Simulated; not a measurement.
## BN (Qingsongite): what the settings do to the optical spectrum

Aim: to see which settings the spectrum of BN (Qingsongite) depends on, and what each costs.

Main program and level: unnamed code; DFT, PBE, plane-wave PAW, default files, scalar-relativistic, independent-particle optical response without local fields.

In doubt: masses and optical values from hybrid runs of this build are listed as unsure, which bears on optical spectra.

**1. The structure**

Symmetry: F-43m, No. 216, cubic system. The conventional cell has a = 3.615 Å, b = 3.615 Å, c = 3.615 Å, α = 90.00°, β = 90.00°, γ = 90.00°. N has 4 B at 1.57 Å nearest. Nearest to B lie 4 N at 1.57 Å. Farther neighbours and most contacts between anions are not listed.

**2. Spectrum**

With the density converged, the vertical transitions are summed over the zone.

The input, input.yaml:

```yaml
crystal:
  lattice:
    - [0.0, 1.8075, 1.8075]
    - [1.8075, 0.0, 1.8075]
    - [1.8075, 1.8075, 0.0]
  atoms:
    - { symbol: "N", position: [0.75, 0.75, 0.75] }
    - { symbol: B, position: [0.0, 0.0, 0.0] }
kpoints:
  mp_grid: { grid: [11, 11, 11] }
scf:
  occupations: { method: fixed }
hamiltonian:
  xc: pbe
  pseudopotentials: { kind: paw }
output:
  optics:
    e_range: [0, 20]
    de: 0.05
    sigma: 0.1
    nscf_kmesh: { grid: [12, 12, 12] }
    bands: { spectra_wanted_up_to: 20 }
```

Command:

```
> dft run input.yaml --threads 4 --pin off --max-ram 8192MiB --backend cpu --events-out ev --progress --plain --runs-dir out
```

Numbers of over 12 decimals in the logs are rounded to 6 here.

The log of the run:

```text
[...]
Crystal: 2 atoms, lattice volume = 11.810 Å³
Basis set: ecut = 420 eV, 259 PW (Γ)
Bands: 8, of which v1, the nominal top of the filled ones, is band 4 counted from 1 (3 counted from 0)
[...]
Space group: F-43m (ITA 216), of the structure as read, at distance tolerance 2.3e-5 Å
k-points: 56 of 1331 (time reversal used)
[...]
preconditioner: auto → none  [insulator: Δε(μ)=4.578 eV  Ē_g=20.012 eV  n_scr=0 (ndim 8)  ℏωp=30.6 eV  f_vac=0.000  ε∞_Penn≈3.3]
[...]
SCF 1 converged in 7 iterations: F = -542.274911 eV  dr2 = 1.98e-12
[...]
SCF converged after 7 iterations
Free energy (F): -542.274911 eV
[...]
Fermi energy:    11.179540 eV
[...]
(head of the table of spectra)
# eps_inf(xx yy zz) = 4.706994 4.706994 4.706994
# eps_inf_bands = all
# eps_inf_summed_bands(xx yy zz) = 4.671237 4.671237 4.671237
# eps_inf_completed(xx yy zz) = 4.706994 4.706994 4.706994
# k_sum = mesh_cells
# eps2_relative_error = 0.0011
# eps_inf_relative_error = 0.0040
# f_sum_n_eff(xx yy zz) = 6.583288 6.583288 6.583288 of n_electrons = 8.000000
# f_sum_n_eff_momentum_only(xx yy zz) = 6.970745 6.970745 6.970745
# n_bands = 13
# n_bands_set_by = photon_energy
# valid_up_to_ev = 28.024070
# evaluated_top_ev = 59.100000
# all_electron_strengths = true
# band_completion = completed
# lanczos_steps = 5
# wanted_up_to_ev = 20.000000
# change_inside_cells = 0.0004 (estimated)
```

Wall time 1.9 s (4 threads of AMD EPYC 9R14 (Zen 4), shared host); peak memory 0.61 GiB.

This step gave:

```
electronic dielectric constant ε∞, mean over x, y and z (by symmetry where fewer were run) : 4.707
absorption onset, first axis (α over 10⁴ cm⁻¹, or the direct gap if that lies higher)      : 8.831 eV
main peak of Im epsilon, first axis                                                        : 12.01 eV
least direct gap on the mesh                                                               : 8.831 eV
bands summed                                                                               : 13
spectra valid up to                                                                        : 28.02 eV
program's estimate of the k-sum error in Im epsilon                                        : 0.11 %
electrons in the f-sum                                                                     : 6.583
```

Table of Im ε, any direction by photon energy; read off at these points:

```tsv
photon energy (eV)	Im ε, any direction
8.5	0
9.0	1.78
9.5	4.49
10.0	8.06
10.5	8.53
11.0	10.1
11.5	13.2
12.0	18.2
12.5	12.2
13.0	8.55
13.5	6.67
14.0	5.47
14.5	7.14
15.0	5.74
15.5	4.70
16.0	3.86
16.5	3.24
17.0	2.70
17.5	2.39
18.0	1.93
18.5	1.63
19.0	1.39
19.5	1.19
20.0	1.03
```

The Im ε, any direction has its highest peak at 12 eV. 

**3. Base functional on a coarse mesh, 11×11×11**

To tell the functional's effect from that of the sum over k, the base functional is repeated as a sum at the points of a coarse mesh.

input.yaml, the sections that differ from step 2:

```yaml
kpoints:
  mp_grid: { grid: [8, 8, 8] }
scf:
  occupations: { method: fixed }
  n_extra_bands: 12
output:
  optics:
    e_range: [0, 12]
    de: 0.05
    sigma: 0.2
    nscf_kmesh: { grid: [11, 11, 11] }
    kdotp_interpolation: "off"
    bands: scf
# crystal, hamiltonian: as in step 2
```

The log of the run:

```text
[...]
Crystal: 2 atoms, lattice volume = 11.810 Å³
Basis set: ecut = 420 eV, 259 PW (Γ)
Bands: 16, of which v1, the nominal top of the filled ones, is band 4 counted from 1 (3 counted from 0)
[...]
k-points: 29 of 512 (time reversal used)
[...]
SCF 1 converged in 7 iterations: F = -542.274617 eV  dr2 = 8.17e-12
[...]
SCF converged after 7 iterations
Free energy (F): -542.274617 eV
[...]
Fermi energy:    11.179788 eV
[...]
(head of the table of spectra)
# eps_inf(xx yy zz) = 4.688012 4.688012 4.688012
# eps_inf_bands = summed_by_request
# eps_inf_summed_bands(xx yy zz) = 4.688012 4.688012 4.688012
# k_sum = mesh_points (output.optics.kdotp_interpolation: off)
# eps_inf_relative_error = 0.0146
# f_sum_n_eff(xx yy zz) = 6.899239 6.899239 6.899239 of n_electrons = 8.000000
# f_sum_n_eff_momentum_only(xx yy zz) = 7.183461 7.183461 7.183461
# n_bands = 16
# valid_up_to_ev = 43.562656
# evaluated_top_ev = 68.450000
# all_electron_strengths = true
```

Elapsed: 0.75 s, on 4 threads; peak memory 0.39 GiB.

Read-outs, printed or worked out from the files:

```
electronic dielectric constant ε∞, mean over x, y and z (by symmetry where fewer were run) : 4.688
bands summed                                                                               : 16
spectra valid up to                                                                        : 43.56 eV
electrons in the f-sum                                                                     : 6.899
```

The sum runs over mesh points 0.27 Å⁻¹ apart with no interpolation, so peaks are partly noise of the mesh and static values carry its error.

The runs together. The Im ε by photon energy; read off at these points:

```tsv
photon energy (eV)	base run	base functional on a coarse mesh, 11×11×11
8.00	0	0
8.50	0	0.0294
9.00	1.78	1.26
9.50	4.49	5.37
10.00	8.06	6.30
10.50	8.53	9.16
11.00	10.1	11.1
11.50	13.2	11.9
11.85	16.9	18.3
12.00	18.2	16.1
12.50	12.2	-
13.00	8.55	-
13.50	6.67	-
14.00	5.47	-
14.50	7.14	-
15.00	5.74	-
15.50	4.70	-
16.00	3.86	-
16.50	3.24	-
17.00	2.70	-
17.50	2.39	-
18.00	1.93	-
18.50	1.63	-
19.00	1.39	-
19.50	1.19	-
20.00	1.03	-
```

ε∞ goes from 4.71 to 4.69 and the least direct gap stays at 8.83 eV, in 40 % of the base run's time. The lines are 0.2 eV wide here and 0.1 eV there, which moves peaks by itself. This run lacks the estimate for the higher bands; the summed bands alone gave 4.67 in the other.

**4. Hybrid HSE06**

A hybrid functional mixes in exact exchange, which opens the gap towards quasiparticle values at a higher cost.

This step: DFT, HSE06, plane-wave PAW, default files, scalar-relativistic, independent-particle optical response without local fields.

input.yaml, as its differences from that of step 3:

```diff
@@ -14,3 +14,3 @@
 hamiltonian:
-  xc: pbe
+  xc: hse06
   pseudopotentials: { kind: paw }
@@ -22,3 +22,2 @@
     nscf_kmesh: { grid: [11, 11, 11] }
-    kdotp_interpolation: "off"
     bands: scf
```

The log of the run:

```text
[...]
Crystal: 2 atoms, lattice volume = 11.810 Å³
Basis set: ecut = 420 eV, 259 PW (Γ)
Bands: 16, of which v1, the nominal top of the filled ones, is band 4 counted from 1 (3 counted from 0)
[...]
k-points: 29 of 512 (time reversal used)
[...]
SCF 3 converged in 6 iterations: F = -542.451396 eV  dr2 = 4.65e-13
[...]
SCF 4 converged in 2 iterations: F = -542.451396 eV  dr2 = 4.36e-12
[...]
Free energy (F): -542.451396 eV
[...]
Fermi energy:    10.316236 eV
[...]
(head of the table of spectra)
# eps_inf(xx yy zz) = 4.106075 4.106075 4.106075
# eps_inf_bands = summed_by_request
# eps_inf_summed_bands(xx yy zz) = 4.106075 4.106075 4.106075
# k_sum = mesh_points (a hybrid's exchange is known at the k-points alone)
# f_sum_n_eff(xx yy zz) = 7.680134 7.680134 7.680134 of n_electrons = 8.000000
# f_sum_n_eff_momentum_only(xx yy zz) = 6.433270 6.433270 6.433270
# n_bands = 16
# valid_up_to_ev = 28.436001
# evaluated_top_ev = 73.000000
# all_electron_strengths = true
```

Wall time 3.1 min (4 threads); peak memory 0.82 GiB.

Read-outs, printed or worked out from the files:

| Property | Result |
| --- | --- |
| electronic dielectric constant ε∞, mean over x, y and z (by symmetry where fewer were run) | 4.106 |
| least direct gap on the mesh | 10.57 eV |
| spectra valid up to | 28.44 eV |
| electrons in the f-sum | 7.680 |

The sum runs over mesh points 0.27 Å⁻¹ apart with no interpolation, so peaks are partly noise of the mesh and static values carry its error.

The runs together. Table of Im ε by photon energy; read off at these points:

```tsv
photon energy (eV)	yardstick	hybrid HSE06
8.00	0	0
8.50	0.0294	0
9.00	1.26	0
9.50	5.37	0
10.00	6.30	1.3e-4
10.50	9.16	0.456
11.00	11.1	3.14
11.50	11.9	5.90
11.85	18.3	5.73
12.00	16.1	6.70
```

Against “base functional on a coarse mesh, 11×11×11”: ε∞ goes from 4.69 to 4.11 and the least direct gap goes from 8.83 to 10.6 eV, at 248 times that run's time.

**5. Functional LDA**

The cell stays as it is, so only the potential changes with the functional.

This step: DFT, LDA, plane-wave PAW, default files, scalar-relativistic, independent-particle optical response without local fields.

The input, input.yaml:

```yaml
crystal:
  lattice:
    - [0.0, 1.8075, 1.8075]
    - [1.8075, 0.0, 1.8075]
    - [1.8075, 1.8075, 0.0]
  atoms:
    - { symbol: "N", position: [0.75, 0.75, 0.75] }
    - { symbol: B, position: [0.0, 0.0, 0.0] }
kpoints:
  mp_grid: { grid: [11, 11, 11] }
scf:
  occupations: { method: fixed }
hamiltonian:
  xc: lda
  pseudopotentials: { kind: paw }
output:
  optics:
    e_range: [0, 20]
    de: 0.05
    sigma: 0.1
    nscf_kmesh: { grid: [12, 12, 12] }
    bands: { spectra_wanted_up_to: 20 }
```

The log of the run:

```text
[...]
Crystal: 2 atoms, lattice volume = 11.810 Å³
Basis set: ecut = 420 eV, 259 PW (Γ)
Bands: 8, of which v1, the nominal top of the filled ones, is band 4 counted from 1 (3 counted from 0)
[...]
k-points: 56 of 1331 (time reversal used)
[...]
SCF 1 converged in 7 iterations: F = -526.456904 eV  dr2 = 7.09e-12
[...]
SCF converged after 7 iterations
Free energy (F): -526.456904 eV
[...]
Fermi energy:    10.922496 eV
[...]
(head of the table of spectra)
# eps_inf(xx yy zz) = 4.752247 4.752247 4.752247
# eps_inf_bands = all
# eps_inf_summed_bands(xx yy zz) = 4.716059 4.716059 4.716059
# eps_inf_completed(xx yy zz) = 4.752247 4.752247 4.752247
# k_sum = mesh_cells
# eps2_relative_error = 0.0011
# eps_inf_relative_error = 0.0040
# f_sum_n_eff(xx yy zz) = 6.573026 6.573026 6.573026 of n_electrons = 8.000000
# f_sum_n_eff_momentum_only(xx yy zz) = 6.968647 6.968647 6.968647
# n_bands = 13
# n_bands_set_by = photon_energy
# valid_up_to_ev = 27.779114
# evaluated_top_ev = 58.800000
# all_electron_strengths = true
# band_completion = completed
# lanczos_steps = 5
# wanted_up_to_ev = 20.000000
# change_inside_cells = 0.0004 (estimated)
```

Elapsed: 1.8 s, on 4 threads; peak memory 0.61 GiB.

Read-outs, printed or worked out from the files:

| Quantity | Value |
| --- | --- |
| electronic dielectric constant ε∞, mean over x, y and z (by symmetry where fewer were run) | 4.752 |
| absorption onset, first axis (α over 10⁴ cm⁻¹, or the direct gap if that lies higher) | 8.697 eV |
| main peak of Im epsilon, first axis | 11.88 eV |
| least direct gap on the mesh | 8.697 eV |
| bands summed | 13 |
| spectra valid up to | 27.78 eV |
| electrons in the f-sum | 6.573 |

The runs together. Table of Im ε by photon energy; read off at these points:

```tsv
photon energy (eV)	base run	functional LDA
8.00	0	0
8.50	0	0.00226
9.00	1.78	2.23
9.50	4.49	5.31
10.00	8.06	8.03
10.50	8.53	8.67
11.00	10.1	10.6
11.50	13.2	14.0
11.90	17.6	18.0
12.00	18.2	17.5
12.50	12.2	11.5
13.00	8.55	8.18
13.50	6.67	6.45
14.00	5.47	5.38
14.50	7.14	7.15
15.00	5.74	5.63
15.50	4.70	4.57
16.00	3.86	3.76
16.50	3.24	3.15
17.00	2.70	2.68
17.50	2.39	2.36
18.00	1.93	1.88
18.50	1.63	1.60
19.00	1.39	1.36
19.50	1.19	1.16
20.00	1.03	1.01
```

ε∞ goes from 4.71 to 4.75, the least direct gap goes from 8.83 to 8.70 eV, the onset goes from 8.83 to 8.70 eV and the main peak goes from 12.0 to 11.9 eV, at about the same cost.

**6. Functional r2SCAN**

r2SCAN is a meta-GGA; through the kinetic-energy density it tends to open gaps somewhat over a GGA.

This step: DFT, r2SCAN, plane-wave PAW, default files, scalar-relativistic, independent-particle optical response without local fields.

input.yaml, as its differences from that of step 5:

```diff
@@ -13,3 +13,3 @@
 hamiltonian:
-  xc: lda
+  xc: r2scan
   pseudopotentials: { kind: paw }
```

The log of the run:

```text
[...]
Crystal: 2 atoms, lattice volume = 11.810 Å³
Basis set: ecut = 500 eV, 307 PW (Γ), exchange–correlation on 80×80×80 points (64 copies of the dense FFT grid, shifted against one another)
Bands: 8, of which v1, the nominal top of the filled ones, is band 4 counted from 1 (3 counted from 0)
[...]
k-points: 56 of 1331 (time reversal used)
[...]
SCF 1 converged in 7 iterations: F = -544.006344 eV  dr2 = 8.22e-12
[...]
SCF converged after 7 iterations
Free energy (F): -544.006344 eV
[...]
Fermi energy:    11.009022 eV
[...]
(head of the table of spectra)
# eps_inf(xx yy zz) = 4.422122 4.422122 4.422122
# eps_inf_bands = all
# eps_inf_summed_bands(xx yy zz) = 4.388180 4.388180 4.388180
# eps_inf_completed(xx yy zz) = 4.422122 4.422122 4.422122
# k_sum = mesh_cells
# eps2_relative_error = 0.0011
# eps_inf_relative_error = 0.0041
# f_sum_n_eff(xx yy zz) = 6.903013 6.903013 6.903013 of n_electrons = 8.000000
# f_sum_n_eff_momentum_only(xx yy zz) = 6.668293 6.668293 6.668293
# n_bands = 13
# n_bands_set_by = photon_energy
# valid_up_to_ev = 29.485564
# evaluated_top_ev = 61.850000
# all_electron_strengths = true
# band_completion = completed
# lanczos_steps = 5
# wanted_up_to_ev = 20.000000
# change_inside_cells = 0.0002 (estimated)
```

It took 2.3 s on 4 threads; peak memory 0.64 GiB.

Numbers from this step:

- electronic dielectric constant ε∞, mean over x, y and z (by symmetry where fewer were run): 4.422
- absorption onset, first axis (α over 10⁴ cm⁻¹, or the direct gap if that lies higher): 9.565 eV
- main peak of Im epsilon, first axis: 12.81 eV
- least direct gap on the mesh: 9.565 eV
- spectra valid up to: 29.49 eV
- electrons in the f-sum: 6.903

The runs together. Table of Im ε by photon energy; read off at these points:

```tsv
photon energy (eV)	base run	functional r2SCAN
8.50	0	0
9.00	1.78	0
9.50	4.49	0.178
10.00	8.06	2.52
10.50	8.53	6.68
11.00	10.1	7.63
11.50	13.2	8.67
12.00	18.2	10.8
12.50	12.2	14.2
12.80	9.78	17.6
13.00	8.55	16.5
13.50	6.67	10.4
14.00	5.47	7.45
14.50	7.14	6.00
15.00	5.74	5.89
15.50	4.70	6.49
16.00	3.86	5.26
16.50	3.24	4.35
17.00	2.70	3.64
17.50	2.39	3.09
18.00	1.93	2.58
18.50	1.63	2.30
19.00	1.39	1.89
19.50	1.19	1.60
20.00	1.03	1.38
```

ε∞ goes from 4.71 to 4.42, the least direct gap goes from 8.83 to 9.56 eV, the onset goes from 8.83 to 9.56 eV and the main peak goes from 12.0 to 12.8 eV, at about the same cost.

**7. Static response with local fields, r2SCAN**

A static field by perturbation theory: the induced potential is included, and the Born charges come with it.

This step: DFT, r2SCAN, plane-wave PAW, default files, scalar-relativistic, static field response by perturbation theory with local fields.

input.yaml, the sections that differ from step 6:

```yaml
dielectric: {}
# crystal, kpoints, scf, hamiltonian: as in step 6
# output: removed
```

The log of the run:

```text
[...]
Crystal: 2 atoms, lattice volume = 11.810 Å³
Basis set: ecut = 500 eV, 307 PW (Γ), exchange–correlation on 80×80×80 points (64 copies of the dense FFT grid, shifted against one another)
Bands: 8, of which v1, the nominal top of the filled ones, is band 4 counted from 1 (3 counted from 0)
[...]
k-points: 216 of 1331 (irreducible under 4 space group operations, time reversal used)
[...]
SCF 1 converged in 7 iterations: F = -544.006344 eV  dr2 = 7.45e-12
[...]
DFPT response loops at Γ: preconditioner auto → none (the input reference at scf.mixing.eps_inf says where Resta's filter doesn't serve); β = 0.50; Broyden in place of MSR1
SCF converged after 7 iterations
Free energy (F): -544.006344 eV
[...]
Fermi energy:    11.009022 eV
[...]
ε∞ (high-frequency dielectric tensor):
[...]
```

Elapsed: 2.2 s, on 4 threads; peak memory 0.56 GiB; 7.9 s of CPU time.

Numbers from this step:

```
electronic dielectric constant ε∞, mean over x, y and z (by symmetry where fewer were run) : 4.458
```

ε∞ with local fields:

```
4.46 0.00 0.00
0.00 4.46 0.00
0.00 0.00 4.46
```

Diagonal elements. Born, by row:

```tsv
atom	Z*xx (e)	Z*yy (e)	Z*zz (e)
N1	-1.985	-1.985	-1.985
B2	1.985	1.985	1.985
```

The ε∞ with local fields is isotropic, 4.46.

**8. The ladder**

Missteps, static runs and runs along another axis are left out of this table.

Times are for 4 threads of AMD EPYC 9R14 (Zen 4), shared host. The runs compared:

```tsv
no.	run	electronic dielectric constant ε∞, mean over x, y and z (by symmetry where fewer were run)	least direct gap on the mesh (eV)	time	memory (GiB)
1	spectrum	4.707	8.831	1.9 s	0.61
2	base functional on a coarse mesh, 11×11×11 (k not converged)	4.688	8.831	0.75 s	0.39
3	hybrid HSE06 (k not converged)	4.106	10.57	3.1 min	0.82
4	functional LDA	4.752	8.697	1.8 s	0.61
5	functional r2SCAN	4.422	9.565	2.3 s	0.64
```

**9. Outcome**

```
electronic dielectric constant ε∞, mean over x, y and z (by symmetry where fewer were run) (independent particles)                     : 4.71
absorption onset, first axis (α over 10⁴ cm⁻¹, or the direct gap if that lies higher)                                                  : 8.83 eV
main peak of Im epsilon, first axis                                                                                                    : 12.0 eV
electronic dielectric constant ε∞, mean over x, y and z (by symmetry where fewer were run) (static response with local fields, r2SCAN) : 4.46
```

**Reading.** ε∞ moves most in “hybrid HSE06, against base functional on a coarse mesh, 11×11×11” (-12 %) and “functional r2SCAN” (-6 %). It changes by under 1 % in “functional LDA”. Lines 0.1 eV wide carry a tail of absorption under the direct gap, past the threshold already at 8.72 eV. Across the runs of step 8 the electronic dielectric constant ε∞, mean over x, y and z (by symmetry where fewer were run) runs from 4.11 (hybrid HSE06 (k not converged)) to 4.75 (functional LDA), while the wall time spans a factor of 248. In the base spectrum excitons and phonon-assisted transitions are missing, and so are local fields; PBE gaps are as a rule too small, which pulls the onset down and ε∞ up. In the base run ε includes the program's bounded estimate of what the bands above those summed add.

[Logs are printed without paths, hosts, clocks, repeated set-up lines and the standing remarks that a program may print on its own settings, such as how far it seeks lower states.]

[Hosts, paths, dates, database ids (printed as entryN), source tags and the programs' standing remarks are cut or masked in the printed files.]
